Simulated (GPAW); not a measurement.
# Cost against accuracy in the optics of LiF (Griceite), part 2 of 2

Settings are changed, step by step, from a base run on LiF (Griceite).

GPAW 26.7.0; DFT, LDA, plane-wave PAW (GPAW data sets), scalar-relativistic, RPA, optical limit.

So far. Step 6 (Scissors of 1.2 eV): ε∞ goes from 1.99 to 1.92 and the main peak goes from 10.8 to 12.0 eV, at about the same cost with the bands' step included (this step alone took 4 s, against 4 s). Step 6 (Scissors of 1.2 eV): The Im ε (base run) has its highest peak at 10.8 eV. 

## 7. Scissors of 1.6 eV (continued)

The runs together. Table of Im ε by photon energy; read off at these points:

```
photon energy (eV)  base run  scissors of 1.6 eV
              0.00         0                   0
              0.50    7.2e-4              5.0e-4
              1.00   0.00145             0.00101
              1.50   0.00222             0.00154
              2.00   0.00303             0.00209
              2.50   0.00392             0.00268
              3.00   0.00490             0.00331
              3.50   0.00601             0.00400
              4.00   0.00729             0.00477
              4.50   0.00881             0.00565
              5.00    0.0107             0.00665
              5.50    0.0130             0.00783
              6.00    0.0160             0.00923
              6.50    0.0201              0.0110
              7.00    0.0260              0.0131
              7.50    0.0353              0.0159
              8.00    0.0525              0.0197
              8.50    0.0999              0.0251
              9.00     0.408              0.0335
              9.50     0.729              0.0484
             10.00      1.07              0.0848
             10.50      1.89               0.314
             10.81      2.55               0.560
             11.00      2.34               0.695
             11.50      2.18                1.03
             12.00      1.86                1.66
             12.42      1.62                2.55
             12.50      1.52                2.50
             13.00      1.36                2.18
             13.50     0.987                1.99
```

ε∞ goes from 1.99 to 1.90 and the main peak goes from 10.8 to 12.4 eV, at about the same cost with the bands' step included (this step alone took 3.9 s, against 4 s).

The Im ε (base run) has its highest peak at 10.8 eV. 

## 8. Scissors of 2 eV

File df.py:

```python
from gpaw.response.df import DielectricFunction

df = DielectricFunction('full.gpw', frequencies={'type': 'nonlinear', 'domega0': 0.03, 'omega2': 8},
                        ecut=50,
                        eta=0.15,
                        nbands=19,
                        eshift=2.0,
                        txt='df.txt')
for direction in ['x']:
    df.get_dielectric_function(xc='RPA', direction=direction, filename=f'df_{direction}.csv')
```

Run with:

```sh
> OMP_NUM_THREADS=1 python df.py
```

Numbers of over 12 decimals in the logs are rounded to 6 here.

What it wrote:

```text
Using integrator: PointIntegrator
NonLinearFrequencyDescriptor(from 0.000 to 86.247 eV, 527 points)
Nonperiodic BCs:  [False False False]
Using integrator: PointIntegrator
NonLinearFrequencyDescriptor(from 0.000 to 86.247 eV, 527 points)
Nonperiodic BCs:  [False False False]

Calculating chi0 body with:
    Ground state adapter containing:
    Number of spins: 1
    Number of kpoints: 3375
    Number of irreducible kpoints: 120
    Number of completely occupied states: 4
    Number of partially occupied states: 4

    Linear response parametrization:
    q_c: [0.0, 0.0, 0.0]
[...]
Calculating chi0 optical extensions with:
    Ground state adapter containing:
    Number of spins: 1
    Number of kpoints: 3375
    Number of irreducible kpoints: 120
    Number of completely occupied states: 4
    Number of partially occupied states: 4

    Linear response parametrization:
    Number of frequency points: 527
    Planewave cutoff: 50.0
    Number of bands: 19
    Number of planewaves: 15
    Broadening (eta): 0.15
Integrating chi0 head and wings.

Symmetries of q_c:
    Direct symmetries (Uq -> q): 48
    Indirect symmetries (TUq -> q): 0
In total 48 allowed symmetries.

120 groups of equivalent kpoints. 96.444444% reduction.

Integral kind: spectral function wings
```

Run time: 3.9 s. Hardware: 1 thread of Arm Neoverse V1, shared host; peak memory 0.17 GiB.

Numbers from this step:

```
electronic dielectric constant ε∞, mean over x, y and z (by symmetry where fewer were run) : 1.879
main peak of Im epsilon, first axis                                                        : 12.80 eV
```

The Im ε has structure finer than the step of the table below, so its rows give means over 0.5 eV, whole bins alone (the curve runs from 0 to 14.0 eV). Peaks (eV: height): base run 10.81: 2.55; scissors of 2 eV 12.83: 2.54.

The runs together. Table of Im ε by photon energy; means over each step:

```
photon energy (eV)  base run  scissors of 2 eV
               0.5    7.2e-4            4.6e-4
               1.0   0.00146            9.3e-4
               1.5   0.00222           0.00142
               2.0   0.00304           0.00192
               2.5   0.00392           0.00246
               3.0   0.00490           0.00303
               3.5   0.00601           0.00366
               4.0   0.00730           0.00435
               4.5   0.00882           0.00513
               5.0    0.0107           0.00601
               5.5    0.0130           0.00704
               6.0    0.0160           0.00825
               6.5    0.0202           0.00970
               7.0    0.0261            0.0115
               7.5    0.0356            0.0138
               8.0    0.0535            0.0168
               8.5     0.109            0.0208
               9.0     0.397            0.0268
               9.5     0.770            0.0362
              10.0      1.15            0.0541
              10.5      1.96             0.110
              11.0      2.43             0.396
              11.5      2.15             0.772
              12.0      1.79              1.15
              12.5      1.51              1.96
              13.0      1.28              2.43
              13.5     0.979              2.15
```

ε∞ goes from 1.99 to 1.88 and the main peak goes from 10.8 to 12.8 eV, at about the same cost with the bands' step included (this step alone took 3.9 s, against 4 s).

## 9. The ladder

Times include the step that made the bands; memory is that of the last step alone.

Times are for 1 thread of Arm Neoverse V1, shared host. The runs compared:

```
no.                       run  main peak of Im epsilon, first axis (eV)  electronic dielectric constant ε∞, mean over x, y and z (by symmetry where fewer were run)  time  memory (GiB)
  1  dielectric function, RPA                                     10.80                                                                                       1.989  23 s          0.17
  2        scissors of 0.4 eV                                     11.21                                                                                       1.965  23 s          0.17
  3        scissors of 0.8 eV                                     11.61                                                                                       1.941  23 s          0.17
  4        scissors of 1.2 eV                                     12.01                                                                                       1.919  23 s          0.17
  5        scissors of 1.6 eV                                     12.41                                                                                       1.898  23 s          0.17
  6          scissors of 2 eV                                     12.80                                                                                       1.879  23 s          0.17
```

## 10. Results

| Item | Value |
| --- | --- |
| electronic dielectric constant ε∞, mean over x, y and z (by symmetry where fewer were run) (RPA) | 1.99 |
| main peak of Im epsilon, first axis | 10.8 eV |

**Reading.** ε∞ moves most in “scissors of 2 eV” (-6 %), “scissors of 1.6 eV” (-5 %) and “scissors of 1.2 eV” (-4 %). On the mesh the gap is 8.80 eV and the least direct gap 8.80 eV. Excitons and phonon-assisted transitions are missing; LDA gaps are as a rule too small, which pulls the onset down and ε∞ up. The sum runs over mesh points, so small or evenly spaced maxima can still be ripples of the mesh. In this version of GPAW the matrix elements of the optical limit are incomplete, which can lower ε − 1 by up to a tenth where first-row anions or d states rule, and shift it by more in d metals.

[Machine, clock and banner lines and Python warnings are left out of the logs.]

[Logs are printed without paths, hosts, clocks, repeated set-up lines and the standing remarks that a program may print on its own settings, such as how far it seeks lower states.]

[Hosts, paths, dates, database ids (printed as entryN), source tags and the programs' standing remarks are cut or masked in the printed files.]
